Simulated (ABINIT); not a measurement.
# Beyond one shot: CuCl (Nantokite), part 3 of 4

How far does self-consistency move the gap of CuCl (Nantokite)?

ABINIT 10.8.3; PBE and many-body steps on it, plane waves. Known limits of the many-body steps: not at the basis limit; d shell near the gap, gap tends to lie low; coarse k mesh.

So far. Step 11 (QSGW, cycle 3): Against the cycle before, the gap moves by +0.391 eV.

The database entry behind the starting cell differs from later determinations by our own check (0.1 to 0.3 % short, probably kX units), so it need not match the best structure at ambient conditions.

In doubt: a PseudoDojo file used here is known to give poor structures and forces, which bears on pressures, cells, forces and phonons.

**14. QSGW, cycle 4**

This step: QSGW on PBE, plane waves, norm-conserving pseudopotentials.

run.abi reads:

```
acell 3*1.0 Angstrom
rprim 
  -0.000000000000 2.702850000000 2.702850000000
  2.702850000000 -0.000000000000 2.702850000000
  2.702850000000 2.702850000000 -0.000000000000
ntypat 2
znucl 29 17
natom 2
typat 1 2
xred 
  0.000000000000 0.000000000000 0.000000000000
  0.250000000000 0.250000000000 0.250000000000
pp_dirpath "pseudos"
pseudos "Cu.upf, Cl.upf"
ecut 42
ngkpt 4 4 4
nshiftk 1
shiftk 0 0 0
kptopt 1
chksymbreak 0
istwfk *1
occopt 1
irdwfk 1
optdriver 4
nband 77
gwcalctyp 28
ecutsigx 42
symsigma 0
nkptgw 8
kptgw 
  0.0000000000 0.0000000000 0.0000000000
  0.2500000000 0.0000000000 0.0000000000
  0.5000000000 0.0000000000 0.0000000000
  0.2500000000 0.2500000000 0.0000000000
  0.5000000000 0.2500000000 0.0000000000
  -0.2500000000 0.2500000000 0.0000000000
  0.5000000000 0.5000000000 0.0000000000
  -0.2500000000 0.5000000000 0.2500000000
bdgw 
  6 23
  6 23
  6 23
  6 23
  6 23
  6 23
  6 23
  6 23
ecuteps 5
irdscr 1
ppmodel 1
irdqps 1
rhoqpmix 0.3
indata_prefix "in"
outdata_prefix "out"
tmpdata_prefix "tmp"
```

Command:

```console
$ OMP_NUM_THREADS=1 mpirun -n 4 abinit run.abi > log
```

Log:

```text
.Version 10.8.3 of ABINIT. v10.8.2 released Aug 2026.

 Symmetries : space group F-4 3 m (#216); Bravais cF (face-center cubic)
[... echo of the input left out ...]
== DATASET  1 ==================================================================
-   mpi_nproc: 4, omp_nthreads: 1 (-1 if OMP is not activated)

--- !DatasetInfo
iteration_state: {dtset: 1, }
dimensions: {natom: 2, nkpt: 8, mband: 77, nsppol: 1, nspinor: 1, nspden: 1, mpw: 3490, }
cutoff_energies: {ecut:  42.0, pawecutdg:  -1.0, }
[...]
.  kptgw no:  3; Maximum DeltaE = (   0.098  -0.014) for band index:  5
[...]
.  kptgw no:  7; Maximum DeltaE = (  -0.063   0.022) for band index:  6
.  kptgw no:  8; Maximum DeltaE = (   0.102  -0.004) for band index: 18

== END DATASET(S) ==============================================================
================================================================================

 -outvars: echo values of variables after computation  --------
           etotal      0.0000000000E+00
            nband          77
             nkpt           8
          spgroup         216
 [... the other variables as echoed above ...]

 Calculation completed.
```

The job ended after 1.9 min (4 MPI ranks of Arm Neoverse V2, shared host; peak memory 1.5 GiB; 7.5 min of CPU time).

This step gave:

| Quantity | Value |
| --- | --- |
| quasiparticle gap on the mesh | 2.396 eV |
| gap of the density functional on the mesh | 0.5333 eV |
| k of the valence top | 0, 0, 0 |
| k of the conduction bottom | 0, 0, 0 |
| least direct quasiparticle gap on the computed points | 2.396 eV |

Against the cycle before, the gap moves by +0.204 eV.

**15. Screening, 4×4×4 mesh, 77 bands, screening to 136.1 eV**

This step: RPA screening on PBE, plane waves, norm-conserving pseudopotentials.

run.abi reads:

```
acell 3*1.0 Angstrom
rprim 
  -0.000000000000 2.702850000000 2.702850000000
  2.702850000000 -0.000000000000 2.702850000000
  2.702850000000 2.702850000000 -0.000000000000
ntypat 2
znucl 29 17
natom 2
typat 1 2
xred 
  0.000000000000 0.000000000000 0.000000000000
  0.250000000000 0.250000000000 0.250000000000
pp_dirpath "pseudos"
pseudos "Cu.upf, Cl.upf"
ecut 42
ngkpt 4 4 4
nshiftk 1
shiftk 0 0 0
kptopt 1
chksymbreak 0
istwfk *1
occopt 1
irdwfk 1
optdriver 3
nband 77
ecuteps 5
inclvkb 2
awtr 1
symchi 1
gwcalctyp 28
mbpt_sciss 2.158 eV
nqptdm 1
qptdm 
  0 0 0
indata_prefix "in"
outdata_prefix "out"
tmpdata_prefix "tmp"
```

Log:

```text
.Version 10.8.3 of ABINIT. v10.8.2 released Aug 2026.

 Symmetries : space group F-4 3 m (#216); Bravais cF (face-center cubic)
[... echo of the input left out ...]
== DATASET  1 ==================================================================
-   mpi_nproc: 4, omp_nthreads: 1 (-1 if OMP is not activated)

--- !DatasetInfo
iteration_state: {dtset: 1, }
dimensions: {natom: 2, nkpt: 8, mband: 77, nsppol: 1, nspinor: 1, nspden: 1, mpw: 3490, }
cutoff_energies: {ecut:  42.0, pawecutdg:  -1.0, }
[...]
[... chi0 elements left out ...]
 For q-point:  0.000010 0.000020 0.000030
  dielectric constant =   5.8274
  dielectric constant without local fields =   6.1372

  Average fulfillment of the sum rule on Im[epsilon] for q-point    1 :     43.46  [%]
[... wings left out ...]
== END DATASET(S) ==============================================================
================================================================================

 -outvars: echo values of variables after computation  --------
           etotal      0.0000000000E+00
            nband          77
             nkpt           8
          spgroup         216
 [... the other variables as echoed above ...]

 Calculation completed.
```

Run time: 4 s. Hardware: 4 MPI ranks; peak memory 0.52 GiB.

Numbers from this step:

```yaml
eps_infinity_with_local_fields_on_this_mesh_along_the_program_s_q_direction: 5.827
the_same_without_local_fields: 6.137
plasma_frequency: 30.13 eV
plane_waves_in_the_screening_matrix: 137
```

This screening uses the functional's bands under a rigid shift, the mean opening of the cycle before.

**16. Screening, 4×4×4 mesh, 77 bands, screening to 136.1 eV**

This step: RPA screening on PBE from quasiparticle energies and orbitals, plane waves, norm-conserving pseudopotentials.

Changes to run.abi since step 15:

```diff
@@ -29,7 +29,13 @@
 symchi 1
+irdqps 1
 gwcalctyp 28
-mbpt_sciss 2.158 eV
-nqptdm 1
+nqptdm 7
 qptdm 
-  0 0 0
+  0.2500000000 0.0000000000 0.0000000000
+  0.5000000000 0.0000000000 0.0000000000
+  0.2500000000 0.2500000000 0.0000000000
+  0.5000000000 0.2500000000 0.0000000000
+  -0.2500000000 0.2500000000 0.0000000000
+  0.5000000000 0.5000000000 0.0000000000
+  -0.2500000000 0.5000000000 0.2500000000
 indata_prefix "in"
```

mrgscr.stdin reads:

```
2
merged
q0_SCR
out_SCR
1
```

Command:

```console
$ OMP_NUM_THREADS=1 mpirun -n 4 abinit run.abi > log; mrgscr < mrgscr.stdin
```

Log:

```text
.Version 10.8.3 of ABINIT. v10.8.2 released Aug 2026.

 Symmetries : space group F-4 3 m (#216); Bravais cF (face-center cubic)
[... echo of the input left out ...]
== DATASET  1 ==================================================================
-   mpi_nproc: 4, omp_nthreads: 1 (-1 if OMP is not activated)

--- !DatasetInfo
iteration_state: {dtset: 1, }
dimensions: {natom: 2, nkpt: 8, mband: 77, nsppol: 1, nspinor: 1, nspden: 1, mpw: 3490, }
cutoff_energies: {ecut:  42.0, pawecutdg:  -1.0, }
[...]
q-point number  1        q = ( 0.250000, 0.000000, 0.000000) [r.l.u.]
--------------------------------------------------------------------------------
[... chi0 elements left out ...]
  Average fulfillment of the sum rule on Im[epsilon] for q-point    2 :     55.76  [%]

--------------------------------------------------------------------------------
  q-point number  2        q = ( 0.500000, 0.000000, 0.000000) [r.l.u.]
--------------------------------------------------------------------------------
[... chi0 elements left out ...]
  Average fulfillment of the sum rule on Im[epsilon] for q-point    3 :     50.39  [%]

 [... 5 further q-points ...]
```

Wall time 11 s (4 MPI ranks); peak memory 0.6 GiB; 43 s of CPU time.

This step gave:

| Property | Result |
| --- | --- |
| plasma frequency | 30.13 eV |
| plane waves in the screening matrix | 137 |

This screening reads the quasiparticle levels of the cycle before.

**17. QSGW, cycle 5**

This step: QSGW on PBE, plane waves, norm-conserving pseudopotentials.

Changes to run.abi since step 16:

```diff
@@ -23,12 +23,10 @@
 irdwfk 1
-optdriver 3
+optdriver 4
 nband 77
-ecuteps 5
-inclvkb 2
-awtr 1
-symchi 1
-irdqps 1
 gwcalctyp 28
-nqptdm 7
-qptdm 
+ecutsigx 42
+symsigma 0
+nkptgw 8
+kptgw 
+  0.0000000000 0.0000000000 0.0000000000
   0.2500000000 0.0000000000 0.0000000000
@@ -40,2 +38,16 @@
   -0.2500000000 0.5000000000 0.2500000000
+bdgw 
+  6 23
+  6 23
+  6 23
+  6 23
+  6 23
+  6 23
+  6 23
+  6 23
+ecuteps 5
+irdscr 1
+ppmodel 1
+irdqps 1
+rhoqpmix 0.3
 indata_prefix "in"
```

Command:

```console
$ OMP_NUM_THREADS=1 mpirun -n 4 abinit run.abi > log
```

Log:

```text
.Version 10.8.3 of ABINIT. v10.8.2 released Aug 2026.

 Symmetries : space group F-4 3 m (#216); Bravais cF (face-center cubic)
[... echo of the input left out ...]
== DATASET  1 ==================================================================
-   mpi_nproc: 4, omp_nthreads: 1 (-1 if OMP is not activated)

--- !DatasetInfo
iteration_state: {dtset: 1, }
dimensions: {natom: 2, nkpt: 8, mband: 77, nsppol: 1, nspinor: 1, nspden: 1, mpw: 3490, }
cutoff_energies: {ecut:  42.0, pawecutdg:  -1.0, }
[...]
.  kptgw no:  3; Maximum DeltaE = (   0.049  -0.001) for band index: 17
[...]
.  kptgw no:  7; Maximum DeltaE = (   0.056  -0.000) for band index: 17
.  kptgw no:  8; Maximum DeltaE = (   0.050  -0.003) for band index: 18

== END DATASET(S) ==============================================================
================================================================================

 -outvars: echo values of variables after computation  --------
           etotal      0.0000000000E+00
            nband          77
             nkpt           8
          spgroup         216
 [... the other variables as echoed above ...]

 Calculation completed.
```

The job ended after 1.9 min (4 MPI ranks; peak memory 1.5 GiB).

Numbers from this step:

- quasiparticle gap on the mesh: 2.446 eV
- gap of the density functional on the mesh: 0.5333 eV
- k of the valence top: 0, 0, 0
- k of the conduction bottom: 0, 0, 0
- least direct quasiparticle gap on the computed points: 2.446 eV

Against the cycle before, the gap moves by +0.050 eV.

**18. Screening, 4×4×4 mesh, 77 bands, screening to 136.1 eV**

This step: RPA screening on PBE, plane waves, norm-conserving pseudopotentials.

run.abi reads:

```
acell 3*1.0 Angstrom
rprim 
  -0.000000000000 2.702850000000 2.702850000000
  2.702850000000 -0.000000000000 2.702850000000
  2.702850000000 2.702850000000 -0.000000000000
ntypat 2
znucl 29 17
natom 2
typat 1 2
xred 
  0.000000000000 0.000000000000 0.000000000000
  0.250000000000 0.250000000000 0.250000000000
pp_dirpath "pseudos"
pseudos "Cu.upf, Cl.upf"
ecut 42
ngkpt 4 4 4
nshiftk 1
shiftk 0 0 0
kptopt 1
chksymbreak 0
istwfk *1
occopt 1
irdwfk 1
optdriver 3
nband 77
ecuteps 5
inclvkb 2
awtr 1
symchi 1
gwcalctyp 28
mbpt_sciss 2.204 eV
nqptdm 1
qptdm 
  0 0 0
indata_prefix "in"
outdata_prefix "out"
tmpdata_prefix "tmp"
```

Log:

```text
.Version 10.8.3 of ABINIT. v10.8.2 released Aug 2026.

 Symmetries : space group F-4 3 m (#216); Bravais cF (face-center cubic)
[... echo of the input left out ...]
== DATASET  1 ==================================================================
-   mpi_nproc: 4, omp_nthreads: 1 (-1 if OMP is not activated)

--- !DatasetInfo
iteration_state: {dtset: 1, }
dimensions: {natom: 2, nkpt: 8, mband: 77, nsppol: 1, nspinor: 1, nspden: 1, mpw: 3490, }
cutoff_energies: {ecut:  42.0, pawecutdg:  -1.0, }
[...]
[... chi0 elements left out ...]
 For q-point:  0.000010 0.000020 0.000030
  dielectric constant =   5.7788
  dielectric constant without local fields =   6.0873

  Average fulfillment of the sum rule on Im[epsilon] for q-point    1 :     43.52  [%]
[... wings left out ...]
== END DATASET(S) ==============================================================
================================================================================

 -outvars: echo values of variables after computation  --------
           etotal      0.0000000000E+00
            nband          77
             nkpt           8
          spgroup         216
 [... the other variables as echoed above ...]

 Calculation completed.
```

It took 4 s on 4 MPI ranks; peak memory 0.52 GiB; 16 s of CPU time.

Numbers from this step:

```
ε∞ with local fields, on this mesh, along the program's q direction : 5.779
the same without local fields                                       : 6.087
plasma frequency                                                    : 30.13 eV
plane waves in the screening matrix                                 : 137
```

This screening uses the functional's bands under a rigid shift, the mean opening of the cycle before.

**19. Screening, 4×4×4 mesh, 77 bands, screening to 136.1 eV**

This step: RPA screening on PBE from quasiparticle energies and orbitals, plane waves, norm-conserving pseudopotentials.

Changes to run.abi since step 18:

```diff
@@ -29,7 +29,13 @@
 symchi 1
+irdqps 1
 gwcalctyp 28
-mbpt_sciss 2.204 eV
-nqptdm 1
+nqptdm 7
 qptdm 
-  0 0 0
+  0.2500000000 0.0000000000 0.0000000000
+  0.5000000000 0.0000000000 0.0000000000
+  0.2500000000 0.2500000000 0.0000000000
+  0.5000000000 0.2500000000 0.0000000000
+  -0.2500000000 0.2500000000 0.0000000000
+  0.5000000000 0.5000000000 0.0000000000
+  -0.2500000000 0.5000000000 0.2500000000
 indata_prefix "in"
```

mrgscr.stdin is that of step 16.

Command:

```console
$ OMP_NUM_THREADS=1 mpirun -n 4 abinit run.abi > log; mrgscr < mrgscr.stdin
```

Log:

```text
.Version 10.8.3 of ABINIT. v10.8.2 released Aug 2026.

 Symmetries : space group F-4 3 m (#216); Bravais cF (face-center cubic)
[... echo of the input left out ...]
== DATASET  1 ==================================================================
-   mpi_nproc: 4, omp_nthreads: 1 (-1 if OMP is not activated)

--- !DatasetInfo
iteration_state: {dtset: 1, }
dimensions: {natom: 2, nkpt: 8, mband: 77, nsppol: 1, nspinor: 1, nspden: 1, mpw: 3490, }
cutoff_energies: {ecut:  42.0, pawecutdg:  -1.0, }
[...]
q-point number  1        q = ( 0.250000, 0.000000, 0.000000) [r.l.u.]
--------------------------------------------------------------------------------
[... chi0 elements left out ...]
  Average fulfillment of the sum rule on Im[epsilon] for q-point    2 :     55.86  [%]

--------------------------------------------------------------------------------
  q-point number  2        q = ( 0.500000, 0.000000, 0.000000) [r.l.u.]
--------------------------------------------------------------------------------
[... chi0 elements left out ...]
  Average fulfillment of the sum rule on Im[epsilon] for q-point    3 :     50.46  [%]

 [... 5 further q-points ...]
```

It took 11 s on 4 MPI ranks; peak memory 0.6 GiB.

Numbers from this step:

| Property | Result |
| --- | --- |
| plasma frequency | 30.13 eV |
| plane waves in the screening matrix | 137 |

This screening reads the quasiparticle levels of the cycle before.

**20. QSGW, cycle 6**

This step: QSGW on PBE, plane waves, norm-conserving pseudopotentials.

Changes to run.abi since step 19:

```diff
@@ -23,12 +23,10 @@
 irdwfk 1
-optdriver 3
+optdriver 4
 nband 77
-ecuteps 5
-inclvkb 2
-awtr 1
-symchi 1
-irdqps 1
 gwcalctyp 28
-nqptdm 7
-qptdm 
+ecutsigx 42
+symsigma 0
+nkptgw 8
+kptgw 
+  0.0000000000 0.0000000000 0.0000000000
   0.2500000000 0.0000000000 0.0000000000
@@ -40,2 +38,16 @@
   -0.2500000000 0.5000000000 0.2500000000
+bdgw 
+  6 23
+  6 23
+  6 23
+  6 23
+  6 23
+  6 23
+  6 23
+  6 23
+ecuteps 5
+irdscr 1
+ppmodel 1
+irdqps 1
+rhoqpmix 0.3
 indata_prefix "in"
```

Command:

```console
$ OMP_NUM_THREADS=1 mpirun -n 4 abinit run.abi > log
```

Log:

```text
.Version 10.8.3 of ABINIT. v10.8.2 released Aug 2026.

 Symmetries : space group F-4 3 m (#216); Bravais cF (face-center cubic)
[... echo of the input left out ...]
== DATASET  1 ==================================================================
-   mpi_nproc: 4, omp_nthreads: 1 (-1 if OMP is not activated)

--- !DatasetInfo
iteration_state: {dtset: 1, }
dimensions: {natom: 2, nkpt: 8, mband: 77, nsppol: 1, nspinor: 1, nspden: 1, mpw: 3490, }
cutoff_energies: {ecut:  42.0, pawecutdg:  -1.0, }
[...]
.  kptgw no:  3; Maximum DeltaE = (   0.015  -0.009) for band index:  4
[...]
.  kptgw no:  7; Maximum DeltaE = (  -0.000   0.002) for band index:  6
.  kptgw no:  8; Maximum DeltaE = (   0.001   0.001) for band index:  7

== END DATASET(S) ==============================================================
================================================================================

 -outvars: echo values of variables after computation  --------
           etotal      0.0000000000E+00
            nband          77
             nkpt           8
          spgroup         216
 [... the other variables as echoed above ...]

 Calculation completed.
```

Wall time 1.9 min (4 MPI ranks); peak memory 1.5 GiB; 7.5 min of CPU time.

This step gave:

```yaml
quasiparticle_gap_on_the_mesh: 2.423 eV
gap_of_the_density_functional_on_the_mesh: 0.5333 eV
k_of_the_valence_top: 0, 0, 0
k_of_the_conduction_bottom: 0, 0, 0
least_direct_quasiparticle_gap_on_the_computed_points: 2.423 eV
```

Against the cycle before, the gap moves by −0.023 eV.

**21. Screening, 4×4×4 mesh, 77 bands, screening to 136.1 eV**

This step: RPA screening on PBE, plane waves, norm-conserving pseudopotentials.

run.abi reads:

```
acell 3*1.0 Angstrom
rprim 
  -0.000000000000 2.702850000000 2.702850000000
  2.702850000000 -0.000000000000 2.702850000000
  2.702850000000 2.702850000000 -0.000000000000
ntypat 2
znucl 29 17
natom 2
typat 1 2
xred 
  0.000000000000 0.000000000000 0.000000000000
  0.250000000000 0.250000000000 0.250000000000
pp_dirpath "pseudos"
pseudos "Cu.upf, Cl.upf"
ecut 42
ngkpt 4 4 4
nshiftk 1
shiftk 0 0 0
kptopt 1
chksymbreak 0
istwfk *1
occopt 1
irdwfk 1
optdriver 3
nband 77
ecuteps 5
inclvkb 2
awtr 1
symchi 1
gwcalctyp 28
mbpt_sciss 2.179 eV
nqptdm 1
qptdm 
  0 0 0
indata_prefix "in"
outdata_prefix "out"
tmpdata_prefix "tmp"
```

Log:

```text
.Version 10.8.3 of ABINIT. v10.8.2 released Aug 2026.

 Symmetries : space group F-4 3 m (#216); Bravais cF (face-center cubic)
[... echo of the input left out ...]
== DATASET  1 ==================================================================
-   mpi_nproc: 4, omp_nthreads: 1 (-1 if OMP is not activated)

--- !DatasetInfo
iteration_state: {dtset: 1, }
dimensions: {natom: 2, nkpt: 8, mband: 77, nsppol: 1, nspinor: 1, nspden: 1, mpw: 3490, }
cutoff_energies: {ecut:  42.0, pawecutdg:  -1.0, }
[...]
[... chi0 elements left out ...]
 For q-point:  0.000010 0.000020 0.000030
  dielectric constant =   5.8051
  dielectric constant without local fields =   6.1142

  Average fulfillment of the sum rule on Im[epsilon] for q-point    1 :     43.49  [%]
[... wings left out ...]
== END DATASET(S) ==============================================================
================================================================================

 -outvars: echo values of variables after computation  --------
           etotal      0.0000000000E+00
            nband          77
             nkpt           8
          spgroup         216
 [... the other variables as echoed above ...]

 Calculation completed.
```

It took 4 s on 4 MPI ranks; peak memory 0.52 GiB; 16 s of CPU time.

This step gave:

```yaml
eps_infinity_with_local_fields_on_this_mesh_along_the_program_s_q_direction: 5.805
the_same_without_local_fields: 6.114
plasma_frequency: 30.13 eV
plane_waves_in_the_screening_matrix: 137
```

This screening uses the functional's bands under a rigid shift, the mean opening of the cycle before.

**22. Screening, 4×4×4 mesh, 77 bands, screening to 136.1 eV**

This step: RPA screening on PBE from quasiparticle energies and orbitals, plane waves, norm-conserving pseudopotentials.

Changes to run.abi since step 21:

```diff
@@ -29,7 +29,13 @@
 symchi 1
+irdqps 1
 gwcalctyp 28
-mbpt_sciss 2.179 eV
-nqptdm 1
+nqptdm 7
 qptdm 
-  0 0 0
+  0.2500000000 0.0000000000 0.0000000000
+  0.5000000000 0.0000000000 0.0000000000
+  0.2500000000 0.2500000000 0.0000000000
+  0.5000000000 0.2500000000 0.0000000000
+  -0.2500000000 0.2500000000 0.0000000000
+  0.5000000000 0.5000000000 0.0000000000
+  -0.2500000000 0.5000000000 0.2500000000
 indata_prefix "in"
```

mrgscr.stdin is that of step 19.

Command:

```console
$ OMP_NUM_THREADS=1 mpirun -n 4 abinit run.abi > log; mrgscr < mrgscr.stdin
```

Log:

```text
.Version 10.8.3 of ABINIT. v10.8.2 released Aug 2026.

 Symmetries : space group F-4 3 m (#216); Bravais cF (face-center cubic)
[... echo of the input left out ...]
== DATASET  1 ==================================================================
-   mpi_nproc: 4, omp_nthreads: 1 (-1 if OMP is not activated)

--- !DatasetInfo
iteration_state: {dtset: 1, }
dimensions: {natom: 2, nkpt: 8, mband: 77, nsppol: 1, nspinor: 1, nspden: 1, mpw: 3490, }
cutoff_energies: {ecut:  42.0, pawecutdg:  -1.0, }
[...]
q-point number  1        q = ( 0.250000, 0.000000, 0.000000) [r.l.u.]
--------------------------------------------------------------------------------
[... chi0 elements left out ...]
  Average fulfillment of the sum rule on Im[epsilon] for q-point    2 :     55.90  [%]

--------------------------------------------------------------------------------
  q-point number  2        q = ( 0.500000, 0.000000, 0.000000) [r.l.u.]
--------------------------------------------------------------------------------
[... chi0 elements left out ...]
  Average fulfillment of the sum rule on Im[epsilon] for q-point    3 :     50.49  [%]

 [... 5 further q-points ...]
```

Wall time 11 s (4 MPI ranks); peak memory 0.6 GiB; 43 s of CPU time.

Numbers from this step:

```yaml
plasma_frequency: 30.13 eV
plane_waves_in_the_screening_matrix: 137
```

This screening reads the quasiparticle levels of the cycle before.

(Continued in part 4 of 4.)

[Paths, hosts, dates, memory and timing lines, banners, echoed tables and standing remarks are left out of the program output.]

[Logs are printed without paths, hosts, clocks, repeated set-up lines and the standing remarks that a program may print on its own settings, such as how far it seeks lower states.]

[Runs of the session that timed out or met a known fault of the program may be left out.]

[Hosts, paths, dates, database ids (printed as entryN), source tags and the programs' standing remarks are cut or masked in the printed files.]

[G0W0 gaps are taken among the corrected bands and points alone; a level outside them can change the order at an edge.]

[Where the unnamed code stands beside ABINIT at settings called matched, ABINIT's density can come from a denser mesh and the files from another edition; pairs whose starting gaps differed by over 0.03 eV were left out, so agreement reads better than it is.]
